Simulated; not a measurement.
# Dielectric function and optical constants of ZnS (Wurtzite-2H), part 2 of 2

Aim: the dielectric function of ZnS (Wurtzite-2H), and the optical constants that follow from it. The cell comes from an older database entry, whose edges can differ from later determinations, mostly by under a per cent.

DFT, PBE, plane-wave PAW, default files, scalar-relativistic, independent-particle optical response without local fields.

So far, electronic dielectric constant ε∞, mean over x, y and z (by symmetry where fewer were run): step 3 (spectrum) 6.25.

The database entry behind the starting cell differs from later determinations by our own check (about 0.4 % short), so it need not match the best structure at ambient conditions.

## 4. Static response with local fields

A static field by perturbation theory: the induced potential is included, and the Born charges come with it.

This step: DFT, PBE, plane-wave PAW, default files, scalar-relativistic, static field response by perturbation theory with local fields.

Contents of input.yaml:

```yaml
crystal:
  lattice:
    - [3.811, 0.0, 0.0]
    - [-1.9055, 3.3004228138, 0.0]
    - [0.0, 0.0, 6.234]
  atoms:
    - { symbol: Zn, position: [0.6666666667, 0.3333333333, 0.5] }
    - { symbol: Zn, position: [0.3333333333, 0.6666666667, 0.0] }
    - { symbol: S, position: [0.6666666667, 0.3333333333, 0.885] }
    - { symbol: S, position: [0.3333333333, 0.6666666667, 0.385] }
kpoints:
  mp_grid: { grid: [7, 7, 4] }
scf:
  occupations: { method: fixed }
hamiltonian:
  xc: pbe
  pseudopotentials: { kind: paw }
dielectric: {}
```

Run with:

```sh
dft run input.yaml --threads 4 --pin off --max-ram 8192MiB --backend cpu --events-out ev --progress --plain --runs-dir out
```

Numbers of over 12 decimals in the logs are rounded to 6 here.

The log of the run:

```text
[...]
Crystal: 4 atoms, lattice volume = 78.411 Å³
Basis set: ecut = 420 eV, 1521 PW (Γ), exchange–correlation on 54×54×96 points (8 copies of the dense FFT grid, shifted against one another)
Bands: 22, of which v1, the nominal top of the filled ones, is band 18 counted from 1 (17 counted from 0)
Symmetry: 12 space group operations
k-points: 60 of 196 (irreducible under 2 space group operations, time reversal used)
[...]
SCF iter   1: F=—  HF=-8445.419340 eV  |F-HF|=—  |Δ(HF+E_count)|=         —  Δρ=4.96e-4  dr2=1.60e-4  ethr=1.77e-3  ⟨swp⟩=5.2  Hψ=5670  notcnv=0  defer=120
[...]
SCF iter   9: F=-8445.419711 eV  HF=-8445.419711 eV  |F-HF|=1.09e-11  |Δ(HF+E_count)|=  7.09e-11  Δρ=1.84e-7  dr2=1.66e-11  ethr=1.00e-12  ⟨swp⟩=4.2  Hψ=4825  notcnv=0
SCF 1 converged in 9 iterations: F = -8445.419711 eV  dr2 = 1.66e-11
[...]
DFPT response loops at Γ: preconditioner auto → Resta (q_TF=auto, 2.396 Å⁻¹)  ε∞=5.2 (no band partly filled); β = 1.00, the filter's whole step (`scf.mixing.beta` (0.50) is not read by the response loops at its default; to damp them type it under 1.00, their step now; it binds the ground state too); Broyden in place of MSR1
── the response to a field inside a basis, on 10×10×6 k-points: an SCF that follows is theirs, and a resumed run solves both again ──
Bands: 19, of which v1, the nominal top of the filled ones, is band 18 counted from 1 (17 counted from 0)
k-points: 90 of 600 (irreducible under 4 space group operations, time reversal used)
[...]
Eigensolver: Dense (90 Hₖ)
SCF iter   1: F=—  HF=-8445.416553 eV  |F-HF|=—  |Δ(HF+E_count)|=         —  Δρ=2.07e-4  dr2=1.25e-5  ethr=1.00e-1
[...]
SCF iter   5: F=-8445.416551 eV  HF=-8445.416551 eV  |F-HF|=2.07e-9  |Δ(HF+E_count)|=   1.58e-7  Δρ=1.96e-6  dr2=1.77e-9  ethr=4.30e-11
SCF 1 converged in 5 iterations: F = -8445.416551 eV  dr2 = 1.77e-9
[...]
SCF converged after 9 iterations
Free energy (F): -8445.419711 eV
[...]
Internal energy: -8445.419711 eV  (E = F + TS)
E sigma→0 (E₀):  -8445.419711 eV
Fermi energy:    5.866356 eV
[...]
--- Band table (eV; the first three rows and the last of 60) ---
  k-point 0: bands = [... 14 lower, 5.0091, 5.8556, 5.8556, 5.8664, 8.1138, 8.8582, 12.1425, 12.1425]
  k-point 1: bands = [... 14 lower, 5.1245, 5.1245, 5.7220, 5.7220, 8.9907, 9.0230, 12.1082, 12.2298]
  k-point 2: bands = [... 14 lower, 5.4142, 5.4142, 5.4142, 5.4142, 9.3741, 9.3741, 12.5692, 12.5692]
  k-point 59: bands = [... 14 lower, 3.1672, 3.5087, 4.3474, 4.8685, 10.0320, 10.7604, 11.5533, 12.0723]
--- Dielectric response (ions clamped): 3 representative field directions + reference, inside a basis on a mesh of 600 k-points (Σ response iterations 15) ---
  ε∞ (high-frequency dielectric tensor):
        5.841614     0.000000    -0.000000
        0.000000     5.841614     0.000000
       -0.000000     0.000000     5.902111
  Born effective charges Z* (e; rows j = field, columns β = displacement):
    site 0:
         1.93273   -0.00000    0.00000
        -0.00000    1.93273   -0.00000
        -0.00000   -0.00000    2.04122
    site 1:
         1.93273   -0.00000    0.00000
        -0.00000    1.93273    0.00000
        -0.00000    0.00000    2.04122
    site 2:
        -1.93273   -0.00000   -0.00000
         0.00000   -1.93273   -0.00000
         0.00000    0.00000   -2.04122
    site 3:
        -1.93273    0.00000   -0.00000
         0.00000   -1.93273    0.00000
         0.00000   -0.00000   -2.04122
  Z* charge neutrality: 2.202e-3 e pre-enforcement
  solved inside a basis spanned on kpoints, on 10×10×6 k-points, its susceptibility summed on 14×14×8: ε∞ is read to err by 1.8e-2, Z* by 1.3e-2 e (field_mesh: kpoints solves on kpoints); Z* is corrected for what the basis lacks
```

Elapsed: 12 s, on 4 threads of AMD EPYC 9R45, shared host; peak memory 0.9 GiB.

Read-outs, printed or worked out from the files:

```
electronic dielectric constant ε∞, mean over x, y and z (by symmetry where fewer were run) : 5.862
```

ε∞ with local fields:

```
5.84 0.00 0.00
0.00 5.84 0.00
0.00 0.00 5.90
```

Diagonal elements. Born, by row:

```tsv
atom	Z*xx (e)	Z*yy (e)	Z*zz (e)
Zn1	1.933	1.933	2.041
Zn2	1.933	1.933	2.041
S3	-1.933	-1.933	-2.041
S4	-1.933	-1.933	-2.041
```

Mean Born charges are Zn +1.97 and S -1.97, against formal valences of +2 and -2. They lie near the ionic values.

## 5. Outcome

```
gap on the path                                                                                                                                     : 2.25 eV
least direct gap on the path                                                                                                                        : 2.25 eV
electronic dielectric constant ε∞, mean over x, y and z (by symmetry where fewer were run) (independent particles)                                  : 6.25
absorption onset, first axis (α over 10⁴ cm⁻¹, or the direct gap if that lies higher)                                                               : 2.28 eV
main peak of Im epsilon, first axis                                                                                                                 : 6.93 eV
centre of weight of the strongest loss peak in the window, first axis                                                                               : 18.1 eV
photocurrent from vertical transitions in a film 500 nm thick on a perfect mirror (two passes), AM1.5G, no front reflection, all carriers collected : 8.91 mA/cm²
electronic dielectric constant ε∞, mean over x, y and z (by symmetry where fewer were run) (static response with local fields)                      : 5.86
```

What this shows: At this level (PBE, independent particles) ZnS has a mean ε∞ = 6.25 (5.86 with local fields) and n = 2.52 at 1550 nm (E ∥ x); absorption sets in near 2.3 eV, and Im ε peaks at 6.9 eV (E ∥ x). The gap on the path is direct, 2.25 eV. The absorption coefficient passes 10⁴ cm⁻¹ at 2.28 eV, inside the visible range. The strongest loss structure up to 22 eV has its centre of weight at 18.1 eV; a free-electron gas of the 18.0 electrons in the f-sum would put its plasmon at 17.8 eV. Distinct maxima of Im ε, read by a parabola through the highest points, lie at 5.41 eV (11), 5.84 eV (11) and 6.93 eV (12) for E ∥ x or y. The f-sum over the summed bands holds 18.0 of the cell's 36 electrons outside the frozen cores, 4 of which lie in bands more than 12 eV below the Fermi level, whose transitions come at higher energies. Up to 22 eV the strength has a mean oscillator energy of 7.3 eV, close to the main peak. A film 1 µm thick would pass 31 % of daylight and look orange in transmission (x = 0.541, y = 0.438). A larger true gap would move the edge to shorter wavelengths and change the colour. With local fields and the functional's kernel the static response is 5.86 against 6.25 for independent particles (-6 %). In the base spectrum excitons and phonon-assisted transitions are missing, and so are local fields; PBE gaps are as a rule too small, which pulls the onset down and ε∞ up. In the base run ε includes the program's bounded estimate of what the bands above those summed add.

[Logs are printed without paths, hosts, clocks, repeated set-up lines and the standing remarks that a program may print on its own settings, such as how far it seeks lower states.]

[Hosts, paths, dates, database ids (printed as entryN), source tags and the programs' standing remarks are cut or masked in the printed files.]
